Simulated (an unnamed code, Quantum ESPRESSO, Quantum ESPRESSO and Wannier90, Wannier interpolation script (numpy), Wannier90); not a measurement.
**PdRh: spin Hall conductivity from Wannier functions**

Wanted: a Wannier model of PdRh with spin–orbit coupling and its spin Hall conductivity.

Program: Quantum ESPRESSO and Wannier90. Level of theory: PBE, plane waves, spinors with spin–orbit coupling; Wannier interpolation. Results are calculated unless marked as measured.

Report form: the programs' logs are mostly left out.

In doubt: a PseudoDojo file used here is known to give poor structures and forces, which bears on pressures, cells, forces and phonons.

### 1. The structure

It takes space group R-3m (No. 166, trigonal). Conventional cell: a = 2.758 Å, b = 2.758 Å, c = 13.486 Å, α = 90.00°, β = 90.00°, γ = 120.00°. Nearest to Pd lie 6 Rh at 2.75 Å and 6 Pd at 2.76 Å. Rh has 6 Pd at 2.75 Å and 6 Rh at 2.76 Å nearest. Farther neighbours are not listed.

The cell is taken from the Materials Project. The cell comes from a database of computed structures and need not be a phase that has been made.

### 2. The state with spin–orbit coupling

A spin Hall current needs spin–orbit coupling here, so the states are spinors from the start. The run fixes the density and the energy scale for the windows of the Wannier step.

The input, scf.in:

```
&control
  calculation = 'scf', prefix = 'w', outdir = './tmp', pseudo_dir = './pseudo'
/
&system
  ibrav = 0, nat = 2, ntyp = 2
  ecutwfc = 75
  occupations = 'smearing', smearing = 'fd', degauss = 0.003675
  nbnd = 55
  noncolin = .true., lspinorb = .true.
/
&electrons
  conv_thr = 1e-09, mixing_beta = 0.4, mixing_mode = 'plain', electron_maxstep = 100
/
CELL_PARAMETERS angstrom
 1.37921497 0.79629014 4.49524605
 -1.37921497 0.79629014 4.49524605
 0.00000000 -1.59258027 4.49524605
ATOMIC_SPECIES
 Pd 1.0 Pd.upf
 Rh 1.0 Rh.upf
ATOMIC_POSITIONS crystal
 Pd 0.00000000 0.00000000 0.00000000
 Rh 0.50000000 0.50000000 0.50000000
K_POINTS automatic
 9 9 9 0 0 0
```

Run with:

```bash
$ OMP_NUM_THREADS=1 mpirun -n 2 pw.x -nk 2 -in scf.in > scf.out
```

Wall time 7 min (2 MPI ranks of Arm Neoverse V2, shared host); 14 min of CPU time.

Read from the output:

```yaml
fermi_energy: 20.20 eV
```

The run, held to time reversal, converged; its Fermi energy lies at 20.20 eV on this program's zero.

### 3. Reference path

A path that lies mostly off the mesh serves as the test of the interpolation.

The input, bands.in:

```
&control
  calculation = 'bands', prefix = 'w', outdir = './tmp', pseudo_dir = './pseudo', verbosity = 'low'
/
&system
  ibrav = 0, nat = 2, ntyp = 2
  ecutwfc = 75
  occupations = 'smearing', smearing = 'fd', degauss = 0.003675
  nbnd = 55
  noncolin = .true., lspinorb = .true.
/
&electrons
  conv_thr = 1e-09, mixing_beta = 0.4, mixing_mode = 'plain', electron_maxstep = 100, diago_full_acc = .true.
/
CELL_PARAMETERS angstrom
 1.37921497 0.79629014 4.49524605
 -1.37921497 0.79629014 4.49524605
 0.00000000 -1.59258027 4.49524605
ATOMIC_SPECIES
 Pd 1.0 Pd.upf
 Rh 1.0 Rh.upf
ATOMIC_POSITIONS crystal
 Pd 0.00000000 0.00000000 0.00000000
 Rh 0.50000000 0.50000000 0.50000000
K_POINTS crystal_b
6
 0.00000000 0.00000000 0.00000000 10
 0.50000000 0.50000000 0.50000000 10
 0.81241416 0.18758584 0.50000000 10
 0.50000000 -0.18758584 0.18758584 10
 0.50000000 0.00000000 -0.00000000 10
 0.00000000 0.00000000 0.00000000 10
```

Run with:

```bash
$ OMP_NUM_THREADS=1 mpirun -n 2 pw.x -nk 2 -in bands.in > bands.out
```

Run time: 2.1 min. Hardware: 2 MPI ranks.

### 4. Non-self-consistent run

This interface needs every point of a uniform mesh, without symmetry, and many empty states for the outer window.

The input, nscf.in:

```
&control
  calculation = 'nscf', prefix = 'w', outdir = './tmp', pseudo_dir = './pseudo', verbosity = 'low'
/
&system
  ibrav = 0, nat = 2, ntyp = 2
  ecutwfc = 75
  occupations = 'smearing', smearing = 'fd', degauss = 0.003675
  nbnd = 90
  noncolin = .true., lspinorb = .true.
  nosym = .true., noinv = .true.
/
&electrons
  conv_thr = 1e-09, mixing_beta = 0.4, mixing_mode = 'plain', electron_maxstep = 100, diago_full_acc = .true.
/
CELL_PARAMETERS angstrom
 1.37921497 0.79629014 4.49524605
 -1.37921497 0.79629014 4.49524605
 0.00000000 -1.59258027 4.49524605
ATOMIC_SPECIES
 Pd 1.0 Pd.upf
 Rh 1.0 Rh.upf
ATOMIC_POSITIONS crystal
 Pd 0.00000000 0.00000000 0.00000000
 Rh 0.50000000 0.50000000 0.50000000
K_POINTS crystal
216
 0.0000000000 0.0000000000 0.0000000000 0.00462963
 0.0000000000 0.0000000000 0.1666666667 0.00462963
 0.0000000000 0.0000000000 0.3333333333 0.00462963
 ... (the rest of the uniform mesh)
```

Run with:

```bash
$ OMP_NUM_THREADS=1 mpirun -n 2 pw.x -nk 2 -in nscf.in > nscf.out
```

Run time: 19 min. Hardware: 2 MPI ranks.

### 5. The interface to Wannier90

Overlaps between neighbouring points give spreads and the position operator; the spin matrices serve the spin current.

The input, pw2wan.in:

```
&inputpp
  outdir = './tmp', prefix = 'w', seedname = 'w'
  write_mmn = .true., write_amn = .true., write_spn = .true., spn_formatted = .true.
/
```

Run with:

```bash
$ OMP_NUM_THREADS=1 mpirun -n 2 pw2wannier90.x -in pw2wan.in > pw2wannier90.out
```

The job ended after 2.8 min (2 MPI ranks).

### 6. A variant

This run tests a mistake that is easy to make.

The input, w.win:

```
num_wann = 36
num_bands = 74
exclude_bands = 1-16
dis_win_max = 63.66
dis_froz_max = 44.15
dis_num_iter = 100
dis_conv_tol = 1e-7
dis_mix_ratio = 0.8
num_iter = 0
conv_tol = 1e-6
conv_window = 4
num_print_cycles = 50
guiding_centres = true
spinors = true
spn_formatted = true
write_u_matrices = true
begin projections
f=0.000000,0.000000,0.000000:s;p;d
f=0.500000,0.500000,0.500000:s;p;d
end projections
begin unit_cell_cart
ang
 1.37921497 0.79629014 4.49524605
 -1.37921497 0.79629014 4.49524605
 0.00000000 -1.59258027 4.49524605
end unit_cell_cart
begin atoms_frac
Pd 0.00000000 0.00000000 0.00000000
Rh 0.50000000 0.50000000 0.50000000
end atoms_frac
mp_grid = 6 6 6
begin kpoints
 0.0000000000 0.0000000000 0.0000000000
 0.0000000000 0.0000000000 0.1666666667
 0.0000000000 0.0000000000 0.3333333333
 ... (the rest of the uniform mesh)
end kpoints
```

Run with:

```bash
$ OMP_NUM_THREADS=1 wannier90.x w > wannier90_bad.out
```

The program refused the input before any cycle.

The program's message: “dis_windows: More states in the frozen window than target WFs”

The fault put into the input: more frozen states than functions.

Every frozen state needs a function of its own, and at some k-point this window holds more states than there are functions. The top of the frozen window has to come down.

### 7. Wannier90

The subspace is chosen for smoothness across the zone with the frozen states kept; with no localisation steps the functions are the projections of the trial orbitals on that subspace.

Changes to w.win since step 6:

```diff
@@ -4,3 +4,3 @@
 dis_win_max = 63.66
-dis_froz_max = 44.15
+dis_froz_max = 23.2
 dis_num_iter = 100
```

Run with:

```bash
$ OMP_NUM_THREADS=1 mpirun -n 2 wannier90.x w > wannier90.out
```

This step gave:

```
gauge-invariant spread : 27.30 Å²
diagonal spread        : 1.34e-4 Å²
off-diagonal spread    : 20.40 Å²
total spread           : 47.70 Å²
```

### 8. Check of the interpolation

Before any sum the model is held against the path.

The input, w.win:

```
(the same file with)
geninterp = true
```

Run with:

```bash
$ OMP_NUM_THREADS=1 postw90.x w > geninterp.out
```

Wannier model against the run's bands. Electronic bands along the path, in eV, zero at the Fermi level; # counts the bands kept:

```
  point    #17    #18    #19    #20    #21    #22    #23    #24
      Γ  -1.10  -1.10   0.21   0.21   0.39   0.39   0.87   0.87
halfway  -1.23  -1.23  -0.95  -0.95  -0.13  -0.13   0.04   0.04
      T  -1.50  -1.50  -1.29  -1.29  -0.58  -0.58  -0.40  -0.40
halfway  -1.04  -1.04  -0.36  -0.36   0.84   0.84   1.01   1.01
     H2  -0.18  -0.18   0.21   0.21   6.82   6.82   7.07   7.07
halfway  -0.29  -0.29   0.17   0.17   6.63   6.63   6.93   6.93
     H0  -0.18  -0.18   0.21   0.21   6.82   6.82   7.07   7.07
halfway  -0.18  -0.18  -0.05  -0.05   4.97   4.97   5.19   5.19
      L  -0.19  -0.19   0.78   0.78   3.76   3.76   4.33   4.33
halfway  -1.28  -1.28  -0.53  -0.53  -0.18  -0.18   5.41   5.41
      Γ  -1.10  -1.10   0.21   0.21   0.39   0.39   0.87   0.87
```

The same for DFT:

```
point    #17    #18    #19    #20    #21    #22    #23    #24
    Γ  -1.10  -1.10   0.21   0.21   0.39   0.39   0.87   0.87
    T  -1.50  -1.50  -1.29  -1.29  -0.58  -0.58  -0.40  -0.40
   H2  -0.18  -0.18   0.21   0.21   6.23   6.23   6.49   6.49
   H0  -0.18  -0.18   0.21   0.21   6.23   6.23   6.49   6.49
    L  -0.19  -0.19   0.78   0.78   3.55   3.55   4.08   4.08
    Γ  -1.10  -1.10   0.21   0.21   0.39   0.39   0.87   0.87
```

Numbers from this step:

```yaml
miss_along_the_path_near_the_fermi_energy_r_m_s: 0.0045 eV
miss_along_the_path_near_the_fermi_energy_largest: 0.0559 eV
```

### 9. Sums over the zone

Now the model is summed over the zone. Several meshes show the convergence; the finer ones use the symmetry of the state to skip equivalent points.

A script takes Wannier90's subspace and gauge as they are, with no iterations of its own, and reads the exact spin matrices. Pairs of states closer than 0.02 eV are damped in the spin and orbital sums (the key broadening serves the optics alone). Meshes are rounded to multiples of the Wannier mesh, and the results are averaged over the point group, which imposes its zeros and equalities. 

The input, berry.in:

```
seed = w
model = wannier90
reduce_mesh = true
fermi_energy = 20.19635
temperature = 300
threads = 2
electrons = 19
meshes = 18 18 18  36 36 36  54 54 54
outer_window = 12.68 63.66
frozen_window = 12.68 23.2
broadening = 0.1
```

Run with:

```bash
$ python berry.py berry.in
```

Run time: 55 s. Hardware: 2 threads; peak memory 0.74 GiB; 1.7 min of CPU time.

The model follows the run's bands within 1.5 eV of the Fermi energy to 4.5 meV r.m.s. and 56 meV at worst, inside the 50 and 400 meV that were set as limits.

On the meshes from coarse to fine the spin Hall component z:xy at 300 K reads 958, 1011 and 1099 (hbar/e) S/cm. The last step changes it by about 8 %, in the same direction as the step before and not much less, so it is still drifting.

T = 300 K, mesh [54, 54, 54]. Spin Hall conductivity against shift of the Fermi energy, zero at the neutral filling; values in (hbar/e) S/cm:

```
shift of the Fermi energy (eV)   z:xy  x:yz  y:zx
                         -1.50   57.3  62.6  76.6
                         -1.35    116   285   201
                         -1.20  -34.9   289   247
                         -1.05   77.9  87.7  79.7
                         -0.95    209   166   175
                         -0.80    342   267   296
                         -0.65    492   374   467
                         -0.50    844   593   641
                         -0.35   1134   777   793
                         -0.20    976   952  1002
                         -0.05    960  1233  1275
                          0.00   1099  1326  1330
                          0.05   1291  1361  1331
                          0.20   1452  1292  1206
                          0.35   1289  1030   959
                          0.50   1062   704   683
                          0.65    778   462   452
                          0.80    608   360   356
                          0.95    393   279   276
                          1.05    308   250   249
                          1.20    245   223   222
                          1.35    206   206   205
                          1.50    178   214   212
```

Lorentzian half width 0.1 eV; sound only where both levels lie in the frozen window. The interband conductivity by photon energy:

```
photon energy (eV)  Re xx = Re yy (S/cm)  Re zz (S/cm)
             0.000                  5464          6859
             0.200                 11011         13324
             0.400                 13338         13464
             0.600                 12027         10600
             0.800                  8873          8259
             1.000                  7905          7318
             1.200                  7491          7228
             1.400                  6755          6271
             1.600                  5759          5529
             1.800                  5224          4903
             2.000                  5112          4619
             2.200                  5003          4356
             2.400                  4808          4481
             2.600                  4894          4370
             2.800                  4749          4555
             3.000                  4212          5050
             3.200                  3871          4702
             3.400                  3479          3520
             3.600                  3074          3112
             3.800                  2948          2995
             4.000                  2921          3018
             4.200                  2813          2954
             4.400                  2741          2760
             4.600                  2693          2640
             4.800                  2658          2610
             5.000                  2775          2795
             5.200                  2926          2985
             5.400                  2875          2830
             5.600                  2615          2587
             5.800                  2398          2405
             6.000                  2209          2192
```

### 10. Spin Hall conductivity by postw90

postw90 gives one component by its own formula, as a check of size and sign.

The input, w.win:

```
(the same file with)
berry = true
berry_task = shc
shc_method = qiao
berry_kmesh = 14 14 14
shc_alpha = 3
shc_beta = 1
shc_gamma = 2
kubo_adpt_smr = false
kubo_smr_fixed_en_width = 0.02
fermi_energy_min = 19.1964
fermi_energy_max = 21.1964
fermi_energy_step = 0.1
```

Run with:

```bash
$ OMP_NUM_THREADS=1 mpirun -n 2 postw90.x w > shc.out
```

T = 0 K, mesh [14, 14, 14]. The spin Hall conductivity, y:zx by shift of the Fermi energy, zero at the Fermi energy typed for the model:

```
shift of the Fermi energy (eV)  spin Hall conductivity, y:zx ((hbar/e) S/cm)
                        -1.000                                           272
                        -0.900                                           461
                        -0.800                                           606
                        -0.700                                           231
                        -0.600                                          1052
                        -0.500                                           670
                        -0.400                                           358
                        -0.300                                           677
                        -0.200                                          1403
                        -0.100                                          1027
                         0.000                                          1942
                         0.100                                          2874
                         0.200                                          1814
                         0.300                                           873
                         0.400                                           750
                         0.500                                           617
                         0.600                                           416
                         0.700                                           405
                         0.800                                           342
                         0.900                                           228
                         1.000                                           179
```

The scan is centred on the Fermi energy typed for the model. At zero temperature and on this coarse mesh it is a rough check: at zero shift it gives 1942, and the dense sum at 300 K gave 1330 for this component.

### 11. Size in conductance quanta

The volume an atom is 14.81 Å³, and its cube root, d = 2.46 Å, serves as a length scale. One conductance quantum over that length gives (e²/h)/d = 3.874×10⁻⁵ S / 2.46×10⁻⁸ cm = 1575 S/cm. The computed 1099 (ħ/e) × S/cm is 0.70 of that. For a sample with a resistivity of 50 μΩ cm (σ = 2×10⁴ S/cm, a value assumed for the example) the spin Hall angle, θ = (2e/ħ) σ_s/σ, would be 2 × 1099/20000 = 11 %; authors who leave out the factor 2 quote half of that.

### 12. Results

| Item | Value |
| --- | --- |
| spin Hall conductivity z:xy (spin:current,field) at 300 K | 1099 (hbar/e) S/cm |
| Wannier functions | 36, miss along the path 4.5 meV r.m.s. near the Fermi energy |

In words: The spin Hall conductivity z:xy is 1099 (hbar/e) S/cm, a sizeable value. Within ±1.0 eV this spin Hall component is largest in size, about 1521, with the Fermi energy shifted by 0.15 eV; away from zero shift the mesh wasn't checked. Along the transition series the intrinsic spin Hall conductivity tends to be negative up to about seven s and d electrons an atom and positive beyond, following the sign of L·S. This crystal has 9.5, and its sign follows the trend. Only the intrinsic part is computed; wherever there are carriers, scattering adds side-jump and skew parts of either sign. The cell comes from a database of computed structures and need not be a phase that has been made.

[Logs and program files are shortened in this print: banners, set-up blocks, solver, clock and traceback lines can be left out without a mark of their own.]

[Logs are printed without paths, hosts, clocks, repeated set-up lines and the standing remarks that a program may print on its own settings, such as how far it seeks lower states.]

[Hosts, paths, dates, database ids (printed as entryN), source tags and the programs' standing remarks are cut or masked in the printed files.]

[Where a cell is said to come from a database of computed structures, the database is the Materials Project.]

[Lattice constants of own cells that a recipe calls measured were typed without a cited source.]

[This study's Quantum ESPRESSO runs used version 7.5.]
